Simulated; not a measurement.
# How many bands does the GW gap of NaTaO3 (Pnma) need?, part 2 of 2

Wanted: a G0W0 gap for NaTaO3 (Pnma) that is converged in bands and cutoff, or an estimate of the limit.

G0W0 on LDA, plane waves, PAW. Known limits of the many-body steps: not at the basis limit; no spin-orbit coupling; coarse k mesh.

So far. Step 4 (982 empty bands, screening to 150 eV): Against the run with 2×2×2 mesh, 456 empty bands, screening to 90 eV, the gap moves by +0.05 eV.

### 5. Changing the frequency model: 2×2×2 mesh, 456 empty bands, screening to 90 eV, plasmon pole

A plasmon pole stands in for the full frequency dependence of the screening; this run shows what that costs in accuracy. Bands and cutoff differ from the step before, so it is read against an earlier run that matches them.

File input.yaml:

```yaml
crystal:
  lattice:
    - [5.5212, 0.0, 0.0]
    - [0.0, 7.789, 0.0]
    - [0.0, 0.0, 5.4768]
  atoms:
    - { symbol: Na, position: [0.518, 0.25, 0.0023] }
    - { symbol: Na, position: [0.482, 0.75, 0.9977] }
    - { symbol: Na, position: [0.982, 0.75, 0.5023] }
    - { symbol: Na, position: [0.018, 0.25, 0.4977] }
    - { symbol: Ta, position: [0.0, 0.0, 0.0] }
    - { symbol: Ta, position: [0.0, 0.5, 0.0] }
    - { symbol: Ta, position: [0.5, 0.0, 0.5] }
    - { symbol: Ta, position: [0.5, 0.5, 0.5] }
    - { symbol: O, position: [0.9899, 0.25, 0.9384] }
    - { symbol: O, position: [0.0101, 0.75, 0.0616] }
    - { symbol: O, position: [0.5101, 0.75, 0.4384] }
    - { symbol: O, position: [0.4899, 0.25, 0.5616] }
    - { symbol: O, position: [0.2845, 0.031, 0.2143] }
    - { symbol: O, position: [0.7155, 0.531, 0.7857] }
    - { symbol: O, position: [0.2155, 0.969, 0.7143] }
    - { symbol: O, position: [0.7845, 0.469, 0.2857] }
    - { symbol: O, position: [0.7155, 0.969, 0.7857] }
    - { symbol: O, position: [0.2845, 0.469, 0.2143] }
    - { symbol: O, position: [0.7845, 0.031, 0.2857] }
    - { symbol: O, position: [0.2155, 0.531, 0.7143] }
kpoints:
  mp_grid: { grid: [2, 2, 2] }
hamiltonian:
  xc: lda
scf:
  occupations: { method: fixed }
gw:
  n_empty_bands: 456
  ecut_chi: 90
  qp_bands: [v4, c4]
  qp_kpoints: band_edges
  screening: { model: godby_needs }
```

Started as:

```bash
dft run input.yaml --threads 24 --pin off --max-ram 82944MiB --backend cuda --events-out ev --progress --plain --runs-dir out --devices 1 --max-vram 78GiB
```

Numbers of over 12 decimals in the logs are rounded to 6 here.

The log of the run:

```text
GPUs: using 1 of 1 available (devices: 1).
[...]
Crystal: 20 atoms, lattice volume = 235.528 Å³
Basis set: ecut = 420 eV, 4555 PW (Γ)
Bands: 100, of which v1, the nominal top of the filled ones, is band 80 counted from 1 (79 counted from 0)
Symmetry: 8 space group operations
[...]
k-points: 8
[...]
1    82     11.5365   -14.5195    -4.4030   -20.3236  0.8120    12.9417    12.9377  root
     1    83     11.5655   -14.6885    -4.3316   -20.4261  0.8107    12.9753    12.9715  root
[...]
7    81     11.5375   -14.6029    -4.3896   -20.3941  0.8116    12.9451    12.9390  root
     7    82     11.5375   -14.6029    -4.3896   -20.3941  0.8116    12.9451    12.9390  root
     7    83     11.5375   -14.6029    -4.3896   -20.3941  0.8116    12.9451    12.9390  root
     7    84     11.5375   -14.6029    -4.3896   -20.3941  0.8116    12.9451    12.9390  root
[key lines of the parts left out:]
SCF converged after 8 iterations
```

It took 5.3 s on 1 × NVIDIA GB200 (shared by 2 runs) with 24 threads of Arm Neoverse V2, shared host; peak memory 1.9 GiB; 32 s of CPU time.

Numbers from this step:

```
bands summed                                 : 536
plasmon-pole fit frequency                   : 30.61 eV
RPA ε∞ on this mesh (eigenvalues)            : 5.661, 6.187, 6.473
plane waves in the screening matrix          : 477
G0W0 gap on the mesh                         : 3.965 eV
k of the valence top                         : 0, 0, 0
k of the conduction bottom                   : 0, 0, 0
starting gap on the mesh                     : 2.554 eV
least direct G0W0 gap on the computed points : 3.965 eV
```

Against the run with 2×2×2 mesh, 456 empty bands, screening to 90 eV, the gap moves by +0.03 eV.

### 6. Changing the files: 2×2×2 mesh, 456 empty bands, screening to 90 eV, hard PAW files

Other atomic data (hard PAW) test the pseudisation: the cutoff goes from 420 to 930 eV and the valence electrons from 160 to 216, which opens shells that were frozen.

Edit input.yaml of step 5 so:

```diff
@@ -30,2 +30,3 @@
   xc: lda
+  pseudopotentials: { kind: paw, source: dft }
 scf:
@@ -37,2 +38,2 @@
   qp_kpoints: band_edges
-  screening: { model: godby_needs }
+  screening: { model: contour_deformation }
```

The log of the run:

```text
GPUs: using 1 of 1 available (devices: 1).
[...]
Crystal: 20 atoms, lattice volume = 235.528 Å³
Basis set: ecut = 930 eV, 15219 PW (Γ)
Bands: 130, of which v1, the nominal top of the filled ones, is band 108 counted from 1 (107 counted from 0)
Symmetry: 8 space group operations
[...]
k-points: 8
[...]
1   110     12.6801   -14.5019    -4.5150   -20.3051  0.7708    14.0001    13.9684  root
     1   111     12.7086   -14.6644    -4.4505   -20.4028  0.7694    14.0280    13.9964  root
[...]
7   109     12.6810   -14.5813    -4.5067   -20.3727  0.7692    13.9982    13.9658  root
     7   110     12.6810   -14.5813    -4.5067   -20.3727  0.7692    13.9982    13.9658  root
     7   111     12.6810   -14.5813    -4.5067   -20.3727  0.7692    13.9982    13.9658  root
     7   112     12.6810   -14.5813    -4.5067   -20.3727  0.7692    13.9982    13.9658  root
[key lines of the parts left out:]
SCF converged after 11 iterations
```

The job ended after 12 s (1 × NVIDIA GB200 (shared by 2 runs) with 24 threads; peak memory 3.3 GiB).

This step gave:

```yaml
bands_summed: 564
rpa_eps_infinity_on_this_mesh_eigenvalues: 5.693, 6.220, 6.507
plane_waves_in_the_screening_matrix: 477
g0w0_gap_on_the_mesh: 3.954 eV
k_of_the_valence_top: 0, 0, 0
k_of_the_conduction_bottom: 0, 0, 0
starting_gap_on_the_mesh: 2.561 eV
least_direct_g0w0_gap_on_the_computed_points: 3.954 eV
```

Against the run with 2×2×2 mesh, 456 empty bands, screening to 90 eV, the gap moves by +0.019 eV.

### 7. Convergence and cost

Times are wall times on 1 × NVIDIA GB200 (shared by 2 runs) with 24 threads of Arm Neoverse V2, shared host, good to a factor of about two.

| mesh | files | frequency | bands summed | cutoff (eV) | start (eV) | G0W0 (eV) | time | host memory (GiB) |
| --- | --- | --- | --- | --- | --- | --- | --- | --- |
| 2×2×2 | default PAW | contour deformation | 241 | 45 | 2.554 | 4.147 | 3 s | 1.3 |
| 2×2×2 | default PAW | contour deformation | 536 | 90 | 2.554 | 3.935 | 5 s | 1.7 |
| 2×2×2 | default PAW | contour deformation | 1062 | 150 | 2.554 | 3.987 | 14 s | 3.0 |
| 2×2×2 | default PAW | plasmon pole | 536 | 90 | 2.554 | 3.965 | 5.3 s | 1.9 |
| 2×2×2 | hard PAW | contour deformation | 564 | 90 | 2.561 | 3.954 | 12 s | 3.3 |

The parts of the quasiparticle energy at the two band edges (eV; QP = start + Σx + Σc − Vxc):

| run | edge | start | Σx | Σc | Vxc | Z | QP |
| --- | --- | --- | --- | --- | --- | --- | --- |
| 241 bands | valence top | 7.53 | -25.84 | 4.96 | -20.88 | 0.74 | 7.52 |
| 241 bands | conduction bottom | 10.08 | -13.02 | -4.20 | -18.80 | 0.80 | 11.67 |
| 536 bands | valence top | 7.53 | -25.84 | 4.78 | -20.88 | 0.73 | 7.35 |
| 536 bands | conduction bottom | 10.08 | -13.02 | -4.58 | -18.80 | 0.79 | 11.28 |
| 1062 bands | valence top | 7.53 | -25.84 | 4.54 | -20.88 | 0.73 | 7.10 |
| 1062 bands | conduction bottom | 10.08 | -13.02 | -4.77 | -18.80 | 0.79 | 11.09 |

### 8. What came out

| Item | Value |
| --- | --- |
| 241 bands, 45 eV | 4.147 eV |
| 536 bands, 90 eV | 3.935 eV |
| 1062 bands, 150 eV | 3.987 eV |
| mesh and start | 2×2×2, LDA |

What this shows: From 241 to 1062 bands the gap moves by −0.16 eV while the time grows 4.6-fold. Σc changes by −0.42 eV at the valence top and −0.58 eV at the conduction bottom, so the levels themselves move more than the gap between them. The gap turns back along the series, so no limit is drawn from it. The plasmon-pole model gives +0.03 eV against contour deformation, 2 % of the correction, and saved no time in this program. Hard PAW files move the gap by +0.02 eV at equal bands and cutoff, +0.01 eV of it in the start. The 2×2×2 mesh is coarse for this cell (its supercell is 11 Å along the shortest edge). The RPA ε∞ on it, from the LDA start, is 5.62, 6.14 and 6.42; such meshes misread the long-range screening, most where the gap is narrow. The many-body steps are scalar-relativistic: spin-orbit coupling is not in them.

[Paths, hosts, dates, memory and timing lines, banners, echoed tables and standing remarks are left out of the program output.]

[Logs are printed without paths, hosts, clocks, repeated set-up lines and the standing remarks that a program may print on its own settings, such as how far it seeks lower states.]

[Runs of the session that timed out or met a known fault of the program may be left out.]

[Cells called generated may have been cut or substituted from an entry of the Crystallography Open Database or the Materials Project.]

[Hosts, paths, dates, database ids (printed as entryN), source tags and the programs' standing remarks are cut or masked in the printed files.]
